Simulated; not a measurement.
# KZnF3 (Pm-3m): Hf_Zn, q = +2

Aim: the structure, spin and electronic states of Hf_Zn in KZnF3 (Pm-3m) with charge +2. The model is a cell of 40 host atoms with 1 Zn taken out and 1 Hf put in.

Main program and level: unnamed code; plane-wave PAW DFT, PBEsol, r2SCAN and PBE; relaxation and single points of a defect supercell at fixed charge in a uniform background.

## (1) The structure

The cell holds 40 atoms: 8 K, 7 Zn, 24 F and 1 Hf. Cell: a = 8.104 Å, b = 8.104 Å, c = 8.104 Å, α = 90.0°, β = 90.0°, γ = 90.0°. It derives from KZnF3 (space group Pm-3m). Nearest the centre at fractional (0.750, 0.250, 0.250): Hf22 at 0.00 Å, F23 at 2.03 Å, F3 at 2.03 Å, F24 at 2.03 Å, F25 at 2.03 Å, F34 at 2.03 Å, F30 at 2.03 Å, K26 at 3.51 Å. The cell carries charge +2.

Coordinates:

```xyz
40
Lattice="8.1038 0.0000 0.0000 0.0000 8.1038 0.0000 0.0000 0.0000 8.1038" Properties=species:S:1:pos:R:3 pbc="T T T"
K     0.0000    0.0000    0.0000
Zn    2.0260    2.0260    2.0260
F     0.0000    2.0260    2.0260
F     2.0260    0.0000    2.0260
F     2.0260    2.0260    0.0000
K     0.0000    0.0000    4.0519
Zn    2.0260    2.0260    6.0779
F     0.0000    2.0260    6.0779
F     2.0260    0.0000    6.0779
F     2.0260    2.0260    4.0519
K     0.0000    4.0519    0.0000
Zn    2.0260    6.0779    2.0260
F     0.0000    6.0779    2.0260
F     2.0260    4.0519    2.0260
F     2.0260    6.0779    0.0000
K     0.0000    4.0519    4.0519
Zn    2.0260    6.0779    6.0779
F     0.0000    6.0779    6.0779
F     2.0260    4.0519    6.0779
F     2.0260    6.0779    4.0519
K     4.0519    0.0000    0.0000
Hf    6.0779    2.0260    2.0260
F     4.0519    2.0260    2.0260
F     6.0779    0.0000    2.0260
F     6.0779    2.0260    0.0000
K     4.0519    0.0000    4.0519
Zn    6.0779    2.0260    6.0779
F     4.0519    2.0260    6.0779
F     6.0779    0.0000    6.0779
F     6.0779    2.0260    4.0519
K     4.0519    4.0519    0.0000
Zn    6.0779    6.0779    2.0260
F     4.0519    6.0779    2.0260
F     6.0779    4.0519    2.0260
F     6.0779    6.0779    0.0000
K     4.0519    4.0519    4.0519
Zn    6.0779    6.0779    6.0779
F     4.0519    6.0779    6.0779
F     6.0779    4.0519    6.0779
F     6.0779    6.0779    4.0519
```

Screening for the image-charge correction: ε∞ = 2.43, ε0 = 9.94, computed on the host (DFPT, PBEsol).

The cell's shortest repeat is 8.1 Å.

## (2) Geometry, PBEsol

Random displacements of about 0.03 Å break the site symmetry at the start, so that the relaxation can reach a distorted minimum if there is one. Forces are taken at one point at (¼, ¼, ¼). The cell holds 2 electrons fewer than the neutral one, with a uniform background that keeps it neutral on the whole.

File qp2.relax/input.yaml:

```yaml
crystal:
  lattice:
    - [4.0519145, 0.0, 0.0]
    - [0.0, 4.0519145, 0.0]
    - [0.0, 0.0, 4.0519145]
  atoms:
    - { symbol: K, position: [0.0, 0.0, 0.0] }
    - { symbol: Zn, position: [0.5, 0.5, 0.5] }
    - { symbol: F, position: [0.0, 0.5, 0.5] }
    - { symbol: F, position: [0.5, 0.0, 0.5] }
    - { symbol: F, position: [0.5, 0.5, 0.0] }
  supercell: [2, 2, 2]
  defects: [{ substitution: { at: 21, symbol: Hf } }]
total_charge: 2
basis:
  ecutwfc: 420
  xc_grid: 2
hamiltonian:
  xc: pbesol
kpoints:
  mp_grid: { grid: [1, 1, 1], shift: [0.25, 0.25, 0.25] }
scf:
  occupations: { method: fixed }
  max_iter: 100
output:
  forces: true
  charged_corrections: { epsilon: 2.43, static_epsilon: 9.94 }
relax:
  f_tol: 0.02
  max_steps: 80
  random_displacement: { amplitude: 0.03, seed: 9066 }
checkpoint:
  write: "../qp2.relax.run"
  compress: false
  write_wavefunctions: true
  write_every: 100000
```

Launch:

```bash
dft run input.yaml --threads 2 --pin off --max-ram 3768MiB --backend cpu --events-out ev --progress --plain --runs-dir out
```

Numbers of over 12 decimals in the logs are rounded to 6 here.

Output:

```text
[... repeated set-up lines and file paths are left out, and long positions are rounded to six places ...]
Engine: dft, aarch64-unknown-linux-gnu
Pseudopotentials: kind: paw
Pseudopotential: K, paw, valence charge 9, recommended cutoff 420 eV (normal), K.paw
Pseudopotential: Zn, paw, valence charge 12, recommended cutoff 420 eV (normal), Zn.paw
Pseudopotential: F, paw, valence charge 7, recommended cutoff 420 eV (normal), F.paw
Pseudopotential: Hf, paw, valence charge 26, recommended cutoff 420 eV (normal), Hf.paw
Functional definition: PBEsol
  exchange = pbesol_x
  correlation = pbesol_c
Crystal: 40 atoms, lattice volume = 532.195 Å³
Basis set: ecut = 420 eV, 10395 PW (Γ), exchange–correlation on 120×120×120 points (8 copies of the dense FFT grid, shifted against one another)
Bands: 214, of which v1, the nominal top of the filled ones, is band 174 counted from 1 (173 counted from 0)
Symmetry: 1 space group operations
k-points: 1
Non-local potential: K, projectors of the file, l = 0: 3, l = 1: 2, l = 2: 2
Non-local potential: Zn, projectors of the file, l = 0: 2, l = 1: 2, l = 2: 3, l = 3: 1
Non-local potential: F, projectors of the file, l = 0: 2, l = 1: 2, l = 2: 1
Non-local potential: Hf, projectors of the file, l = 0: 3, l = 1: 2, l = 2: 2, l = 3: 3
PAW form: soft (Blöchl's): semilocal exchange-correlation on the pseudo side does not see the compensation charge
PAW frozen core: K, regenerated for the run's functional, and the local potential with it (the file was generated under x = pbe(κ = 0.804, μ = 0.219515), c = pbe(β = 0.066725))
PAW frozen core: Zn, regenerated for the run's functional, and the local potential with it (the file was generated under x = pbe(κ = 0.804, μ = 0.219515), c = pbe(β = 0.066725))
PAW frozen core: F, regenerated for the run's functional, and the local potential with it (the file was generated under x = pbe(κ = 0.804, μ = 0.219515), c = pbe(β = 0.066725))
PAW frozen core: Hf, regenerated for the run's functional, and the local potential with it (the file was generated under x = pbe(κ = 0.804, μ = 0.219515), c = pbe(β = 0.066725))
PAW one-centre angular grid: K, 110 points (default); XC on 64 Gauss nodes
PAW one-centre angular grid: Zn, 590 points (default); XC on 64 Gauss nodes
PAW one-centre angular grid: F, 110 points (default); XC on 64 Gauss nodes
PAW one-centre angular grid: Hf, 590 points (default); XC on 64 Gauss nodes
Initial density: superposition of atomic densities (neutral atoms scaled as one to the charged cell's electrons: chi_scale 0, normalization atom), corrected by the library's trained network
Initial wavefunctions: pseudopotential atomic-orbital guess
Functional: x = pbesol(κ = 0.804, μ = 0.123457), c = pbesol(β = 0.046)
SCF iter   1: F=—  HF=-69956.011006 eV  |F-HF|=—  |Δ(HF+E_count)|=         —  Δρ=1.45e-2  dr2=6.79e-1  ethr=1.77e-3  ⟨swp⟩=4.0  Hψ=656  notcnv=0  defer=37
preconditioner: auto → Resta (q_TF=auto, 2.542 Å⁻¹)  ε∞=4.0  [insulator: Δε(μ)=3.745 eV  Ē_g=17.031 eV  n_scr=146 (ndim 8)  ℏωp=29.7 eV  f_vac=0.049  ε∞_Penn≈4.0]
SCF iter   2: F=—  HF=-69955.791862 eV  |F-HF|=—  |Δ(HF+E_count)|=   2.19e-1  Δρ=3.95e-3  dr2=7.50e-2  ethr=1.95e-4  ⟨swp⟩=2.0  Hψ=409  notcnv=0  defer=37
SCF iter   3: F=—  HF=-69955.754257 eV  |F-HF|=—  |Δ(HF+E_count)|=   3.76e-2  Δρ=2.30e-3  dr2=3.05e-2  ethr=2.16e-5  ⟨swp⟩=2.0  Hψ=354  notcnv=0  defer=38
SCF iter   4: F=—  HF=-69955.751004 eV  |F-HF|=—  |Δ(HF+E_count)|=   3.25e-3  Δρ=8.33e-4  dr2=3.82e-3  ethr=8.76e-6  ⟨swp⟩=2.0  Hψ=354  notcnv=0  defer=38
SCF iter   5: F=—  HF=-69955.753445 eV  |F-HF|=—  |Δ(HF+E_count)|=   2.44e-3  Δρ=5.10e-4  dr2=8.46e-4  ethr=1.10e-6  ⟨swp⟩=2.0  Hψ=408  notcnv=0  defer=38
SCF iter   6: F=—  HF=-69955.753206 eV  |F-HF|=—  |Δ(HF+E_count)|=   2.38e-4  Δρ=9.75e-5  dr2=7.76e-5  ethr=2.43e-7  ⟨swp⟩=2.0  Hψ=342  notcnv=0  defer=38
SCF iter   7: F=—  HF=-69955.753219 eV  |F-HF|=—  |Δ(HF+E_count)|=   1.27e-5  Δρ=3.37e-5  dr2=9.67e-6  ethr=2.87e-9  ⟨swp⟩=3.0  Hψ=780  notcnv=0
SCF iter   8: F=-69955.753212 eV  HF=-69955.753219 eV  |F-HF|=6.78e-6  |Δ(HF+E_count)|=   1.19e-7  Δρ=2.56e-5  dr2=2.27e-6  ethr=2.78e-9  ⟨swp⟩=4.0  Hψ=694  notcnv=0
SCF 1 converged in 8 iterations: F = -69955.753212 eV  dr2 = 2.27e-6
  greatest PAW one-centre occupation: 0.999 electrons in one spin orbital (limit 2), on the Hf atom at site 21 (counted from 0), in its partial waves of l = 3
relax step   1: F+E_penalty+E_count = -69955.75321231 eV  Δ(F+E_penalty+E_count) = +0.000e0 eV  max|allowed force component| = 1.994e0 eV/Å  Δτ_max = 0.0000 Å  (8 SCF iters, dr2 threshold 1.00e-5 eV, accepted)
[... the SCF cycles and remarks between the steps are left out from here to the last step ...]
relax step   2: F+E_penalty+E_count = -69956.90790561 eV  Δ(F+E_penalty+E_count) = -1.155e0 eV  max|allowed force component| = 6.846e-1 eV/Å  Δτ_max = 0.1960 Å  (8 SCF iters, dr2 threshold 1.00e-4 eV, accepted)
relax step   3: F+E_penalty+E_count = -69957.00607716 eV  Δ(F+E_penalty+E_count) = -9.817e-2 eV  max|allowed force component| = 3.629e-2 eV/Å  Δτ_max = 0.0434 Å  (6 SCF iters, dr2 threshold 2.93e-5 eV, accepted)
relax step   4: F+E_penalty+E_count = -69957.00062012 eV  Δ(F+E_penalty+E_count) = +5.457e-3 eV  max|allowed force component| = 6.018e-2 eV/Å  Δτ_max = 0.0367 Å  (8 SCF iters, rejected (line search))
relax step   5: F+E_penalty+E_count = -69957.00678886 eV  Δ(F+E_penalty+E_count) = -7.117e-4 eV  max|allowed force component| = 5.641e-3 eV/Å  Δτ_max = 0.0111 Å  (8 SCF iters, accepted)
relax step   6: F+E_penalty+E_count = -69957.00731035 eV  Δ(F+E_penalty+E_count) = -5.215e-4 eV  max|allowed force component| = 2.351e-2 eV/Å  Δτ_max = 0.0197 Å  (7 SCF iters, accepted)
relax step   7: F+E_penalty+E_count = -69957.00811757 eV  Δ(F+E_penalty+E_count) = -8.072e-4 eV  max|allowed force component| = 5.017e-2 eV/Å  Δτ_max = 0.0316 Å  (7 SCF iters, accepted)
relax step   8: F+E_penalty+E_count = -69956.99717095 eV  Δ(F+E_penalty+E_count) = +1.095e-2 eV  max|allowed force component| = 3.267e-1 eV/Å  Δτ_max = 0.1967 Å  (8 SCF iters, dr2 threshold 2.52e-6 eV, rejected (line search))
relax step   9: F+E_penalty+E_count = -69957.01348025 eV  Δ(F+E_penalty+E_count) = -5.363e-3 eV  max|allowed force component| = 5.640e-2 eV/Å  Δτ_max = 0.0641 Å  (9 SCF iters, accepted)
relax step  10: F+E_penalty+E_count = -69957.01695502 eV  Δ(F+E_penalty+E_count) = -3.475e-3 eV  max|allowed force component| = 1.249e-1 eV/Å  Δτ_max = 0.0591 Å  (6 SCF iters, dr2 threshold 3.18e-6 eV, accepted)
[...]
SCF iter   1: F=—  HF=-69957.027638 eV  |F-HF|=—  |Δ(HF+E_count)|=         —  Δρ=3.84e-5  dr2=7.70e-6  ethr=2.21e-9  ⟨swp⟩=1.0  Hψ=535  notcnv=0  defer=36
SCF iter   2: F=—  HF=-69957.028014 eV  |F-HF|=—  |Δ(HF+E_count)|=   3.75e-4  Δρ=1.78e-5  dr2=2.73e-6  ethr=2.21e-9  ⟨swp⟩=2.0  Hψ=352  notcnv=0  defer=36
SCF iter   3: F=—  HF=-69957.028014 eV  |F-HF|=—  |Δ(HF+E_count)|=   7.59e-7  Δρ=1.07e-5  dr2=9.14e-7  ethr=7.85e-10  ⟨swp⟩=3.0  Hψ=385  notcnv=0  defer=36
SCF iter   4: F=-69957.028015 eV  HF=-69957.028015 eV  |F-HF|=7.03e-8  |Δ(HF+E_count)|=   3.71e-7  Δρ=3.86e-6  dr2=4.62e-8  ethr=2.87e-11  ⟨swp⟩=2.0  Hψ=744  notcnv=0
SCF 13 converged in 4 iterations: F = -69957.028015 eV  dr2 = 4.62e-8
relax step  13: F+E_penalty+E_count = -69957.02801466 eV  Δ(F+E_penalty+E_count) = -2.555e-6 eV  max|allowed force component| = 1.262e-2 eV/Å  Δτ_max = 0.0000 Å  (4 SCF iters, accepted)
NSCF: frozen V_eff on 1 k-points
the band table was solved once a step of the walk had ended and its energy, with any forces and stress, was formed, with the checks that follow a solve (921 applications of the Hamiltonian). They found nothing against the state; [...]
SCF converged after 4 iterations
Free energy (F): -69957.028015 eV
Harris-Foulkes:  -69957.028015 eV  (|F-HF|=7.03e-8)
Internal energy: -69957.028015 eV  (E = F + TS)
E sigma→0 (E₀):  -69957.028015 eV
Fermi energy:    4.506242 eV
--- Per-component energies (eV) ---
  E_band       = -1425.965301
  E_kinetic    = 8301.405280
  E_local      = -37991.555202  (includes V_loc(G=0)·N_el)
  E_nonlocal   = 5017.745131
  E_hartree    = 15431.193420
  E_xc         = -4177.675129
  E_vxc        = -4346.238226  (∫ρ·V_xc dr)
  E_paw        = -30145.875224  (= ΣΔE_a)
  E_vpaw       = -3269.738928  (= ΣTr[D̂ρ^β])
  E_aug_tail   = 0.046097  (compensation charges beyond the density's cutoff)
  E_ewald      = -26401.026669
  E_core_change = 8.714281  (= ΣΔE_core)
  E_smearing   = -0.000000  (= −TS)
  E_closure    = -0.000000  (closes the sum)
  E_deformation_potential = 28.610487  (in the stress; not in F)
  Σ components = -69957.028015   (vs F -69957.028015, Δ=0.00e0)
--- Forces (eV/Å), atoms counted from 1 ---
  atom   1  K     -0.00021496    -0.00118994    -0.00006178
  atom   2  Zn     0.00000235     0.00080073     0.00063279
  atom   3  F      0.01262098    -0.00027494    -0.00173529
  atom   4  F      0.00347738    -0.00722360    -0.00077528
  atom   5  F      0.00094838     0.00316506    -0.00544059
  atom   6  K      0.00086525     0.00204274     0.00001269
  atom   7  Zn     0.00033065     0.00113838     0.00063657
  atom   8  F      0.00695172     0.00013413     0.00296732
  atom   9  F      0.00009440    -0.00353257     0.00025611
  atom  10  F     -0.00253924    -0.00299165     0.00528725
  atom  11  K      0.00198693    -0.00072909     0.00171878
  atom  12  Zn    -0.00068443     0.00002207    -0.00003955
  atom  13  F      0.00910835     0.00266673     0.00365395
  atom  14  F     -0.00168855     0.00751956     0.00132550
  atom  15  F     -0.00018856    -0.00029044    -0.00603112
  atom  16  K     -0.00236818    -0.00134201    -0.00405323
  atom  17  Zn     0.00035547     0.00069184     0.00148234
  atom  18  F      0.00682752    -0.00072773    -0.00123780
  atom  19  F     -0.00115905     0.00329826    -0.00040445
  atom  20  F      0.00023535     0.00242936     0.00508304
  atom  21  K      0.00200740     0.00001304     0.00404459
  atom  22  Hf    -0.00235883     0.00182194     0.00219453
  atom  23  F     -0.01224428     0.00061413     0.00074036
  atom  24  F      0.00054544    -0.01219093     0.00195702
  atom  25  F     -0.00231365    -0.00257393    -0.01115287
  atom  26  K     -0.00205391     0.00203050    -0.00127226
  atom  27  Zn    -0.00068999     0.00083300     0.00036826
  atom  28  F     -0.00768306    -0.00142355    -0.00404676
  atom  29  F      0.00213883    -0.00602115    -0.00133438
  atom  30  F      0.00251903     0.00017728     0.00899097
  atom  31  K     -0.00131416    -0.00125200     0.00091851
  atom  32  Zn    -0.00053642     0.00065329     0.00022414
  atom  33  F     -0.00867122    -0.00278130    -0.00450618
  atom  34  F      0.00188469     0.01114228    -0.00089769
  atom  35  F      0.00204165     0.00048959    -0.00499682
  atom  36  K      0.00203768    -0.00104970    -0.00115587
  atom  37  Zn    -0.00075547     0.00146781    -0.00038454
  atom  38  F     -0.00567298     0.00003684     0.00035087
  atom  39  F     -0.00154458     0.00485977     0.00063143
  atom  40  F     -0.00236231    -0.00225959     0.00617359
  max |Σ_I F_I| component: 1.94e-4 eV/Å
--- Charged-cell corrections in eV (Makov–Payne, q = +2.000 e, ε = 9.940) ---
  F (periodic)     = -69957.028015  (uncorrected; the corrections below are reported, never added to it)
  E_corr1          = +1.014402  (monopole, q²α_M/2εL)
  F Makov-Payne    = -69956.013613  (F + E_corr1; no measured alignment; for a localised charge, not one spread in a band: unchecked)
  no potential alignment in this run, which stands beside a crystal: run the host's input off dft write-host-input, and read the two finished runs by dft place-levels (neither reads a slab, a wire or a sheet, whose cell leaves a vacuum)
--- Band table (eV) ---
  k-point 0: bands = ["-56.6664", "-25.8007", "-25.7958", "-25.7869", [... 206 left out ...] "15.6086", "15.6393", "15.7654", "15.7866"]
--- Relaxed structure (13 steps of the walk, 11 accepted, 0 SCFs on fresh bases) ---
  F+E_penalty+E_count = -69957.02801466 eV   max|allowed force component| = 1.262e-2 eV/Å
  atoms:
    - { symbol: K, position: [0.014415, -0.014156, -0.015399] }
    - { symbol: Zn, position: [0.250195, 0.250165, 0.249877] }
    - { symbol: F, position: [-0.007252, 0.222953, 0.228049] }
    - { symbol: F, position: [0.269656, 0.003733, 0.250476] }
    - { symbol: F, position: [0.266662, 0.250257, 0.003375] }
    - { symbol: K, position: [0.013412, -0.012803, 0.513522] }
    - { symbol: Zn, position: [0.250212, 0.250176, 0.749870] }
    - { symbol: F, position: [-0.002955, 0.250494, 0.766512] }
    - { symbol: F, position: [0.250183, 0.000567, 0.749494] }
    - { symbol: F, position: [0.233850, 0.250078, 0.496404] }
    - { symbol: K, position: [0.013907, 0.514383, -0.013709] }
    - { symbol: Zn, position: [0.250166, 0.750153, 0.249871] }
    - { symbol: F, position: [-0.003171, 0.769791, 0.249868] }
    - { symbol: F, position: [0.230495, 0.496580, 0.249263] }
    - { symbol: F, position: [0.250484, 0.750149, 0.000425] }
    - { symbol: K, position: [0.012948, 0.514981, 0.514764] }
    - { symbol: Zn, position: [0.250169, 0.750180, 0.749883] }
    - { symbol: F, position: [-8.451863658406972e-5, 0.750167, 0.749901] }
    - { symbol: F, position: [0.250219, 0.499808, 0.750276] }
    - { symbol: F, position: [0.249849, 0.750113, 0.499353] }
    - { symbol: K, position: [0.487409, -0.014497, -0.015005] }
    - { symbol: Hf, position: [0.750183, 0.250222, 0.249890] }
    - { symbol: F, position: [0.507602, 0.277383, 0.271853] }
    - { symbol: F, position: [0.723016, 0.006956, 0.257710] }
    - { symbol: F, position: [0.727019, 0.244761, 0.006249] }
    - { symbol: K, position: [0.486439, -0.014054, 0.513434] }
    - { symbol: Zn, position: [0.750220, 0.250231, 0.749875] }
    - { symbol: F, position: [0.503392, 0.250015, 0.733345] }
    - { symbol: F, position: [0.750545, 0.003385, 0.745095] }
    - { symbol: F, position: [0.773425, 0.255927, 0.493539] }
    - { symbol: K, position: [0.487009, 0.513164, -0.013821] }
    - { symbol: Zn, position: [0.750160, 0.750220, 0.249869] }
    - { symbol: F, position: [0.503473, 0.730589, 0.249962] }
    - { symbol: F, position: [0.777101, 0.493525, 0.241937] }
    - { symbol: F, position: [0.749978, 0.755720, 0.003135] }
    - { symbol: K, position: [0.485909, 0.514636, 0.515226] }
    - { symbol: Zn, position: [0.750185, 0.750230, 0.749892] }
    - { symbol: F, position: [0.500430, 0.750307, 0.749912] }
    - { symbol: F, position: [0.749828, 0.497129, 0.754697] }
    - { symbol: F, position: [0.750376, 0.744937, 0.496618] }
```

The job ended after 1.8 min (2 threads of Arm Neoverse V2, shared host; peak memory 0.99 GiB).

Relaxation path:

```tsv
step	energy less that of the first step (eV)	largest force component (eV/Å)
1	0.0000	1.9945
2	-1.1547	0.6846
3	-1.2529	0.0363
4	-1.2474	0.0602
5	-1.2536	0.0056
6	-1.2541	0.0235
7	-1.2549	0.0502
8	-1.2440	0.3267
9	-1.2603	0.0564
10	-1.2637	0.1249
11	-1.2653	0.2117
12	-1.2748	0.0126
13	-1.2748	0.0126
```

Relaxation steps 4, 8 were tried and not accepted.

The atoms that moved most (Å, from the sites as typed, ahead of the random displacement, the mean shift of all atoms taken out):

```tsv
atom	dx	dy	dz	length
F23	0.060	0.220	0.178	0.289
F3	-0.060	-0.221	-0.177	0.289
F24	-0.220	0.055	0.063	0.235
F34	0.218	-0.054	-0.064	0.234
K36	-0.116	0.117	0.124	0.206
K1	0.115	-0.116	-0.124	0.205
F30	0.188	0.046	-0.051	0.201
F25	-0.188	-0.044	0.052	0.200
```

The relaxed structure:

```xyz
40
Lattice="8.1038 0.0000 0.0000 0.0000 8.1038 0.0000 0.0000 0.0000 8.1038" Properties=species:S:1:pos:R:3 pbc="T T T"
K     0.1168   -0.1147   -0.1248
Zn    2.0275    2.0273    2.0250
F    -0.0588    1.8068    1.8481
F     2.1852    0.0303    2.0298
F     2.1610    2.0280    0.0273
K     0.1087   -0.1038    4.1615
Zn    2.0277    2.0274    6.0768
F    -0.0239    2.0300    6.2117
F     2.0274    0.0046    6.0738
F     1.8951    2.0266    4.0228
K     0.1127    4.1685   -0.1111
Zn    2.0273    6.0791    2.0249
F    -0.0257    6.2383    2.0249
F     1.8679    4.0242    2.0200
F     2.0299    6.0791    0.0034
K     0.1049    4.1733    4.1716
Zn    2.0273    6.0793    6.0769
F    -0.0007    6.0792    6.0771
F     2.0277    4.0504    6.0801
F     2.0247    6.0788    4.0467
K     3.9499   -0.1175   -0.1216
Hf    6.0794    2.0278    2.0251
F     4.1135    2.2479    2.2031
F     5.8592    0.0564    2.0884
F     5.8916    1.9835    0.0506
K     3.9420   -0.1139    4.1608
Zn    6.0797    2.0278    6.0769
F     4.0794    2.0261    5.9429
F     6.0823    0.0274    6.0381
F     6.2677    2.0740    3.9996
K     3.9466    4.1586   -0.1120
Zn    6.0792    6.0797    2.0249
F     4.0801    5.9206    2.0257
F     6.2975    3.9994    1.9606
F     6.0777    6.1242    0.0254
K     3.9377    4.1705    4.1753
Zn    6.0794    6.0797    6.0770
F     4.0554    6.0804    6.0772
F     6.0765    4.0286    6.1159
F     6.0809    6.0368    4.0245
```

The largest force component ends at 0.0126 eV/Å, within the tolerance of 0.02 eV/Å. The energy fell by 1.27 eV, counted from the randomly displaced start.

Neighbours of Hf22 at the end:

```tsv
atom	distance (Å)
F25	1.984
F30	1.984
F24	1.985
F34	1.985
F3	1.986
F23	1.986
K31	3.695
K6	3.696
K11	3.703
K26	3.704
K21	3.707
K16	3.707
K1	3.714
K36	3.715
```

(Continued in part 2 of 3.)

[Logs are printed without paths, hosts, clocks, repeated set-up lines and the standing remarks that a program may print on its own settings, such as how far it seeks lower states.]

[Hosts, paths, dates, database ids (printed as entryN), source tags and the programs' standing remarks are cut or masked in the printed files.]

[A defect's name tells the site on which it was built; relaxed atoms can leave that site.]

[For some hosts the program warned that the k-mesh of the response run may be too coarse for force constants and the static dielectric constant; such warnings are not shown here.]
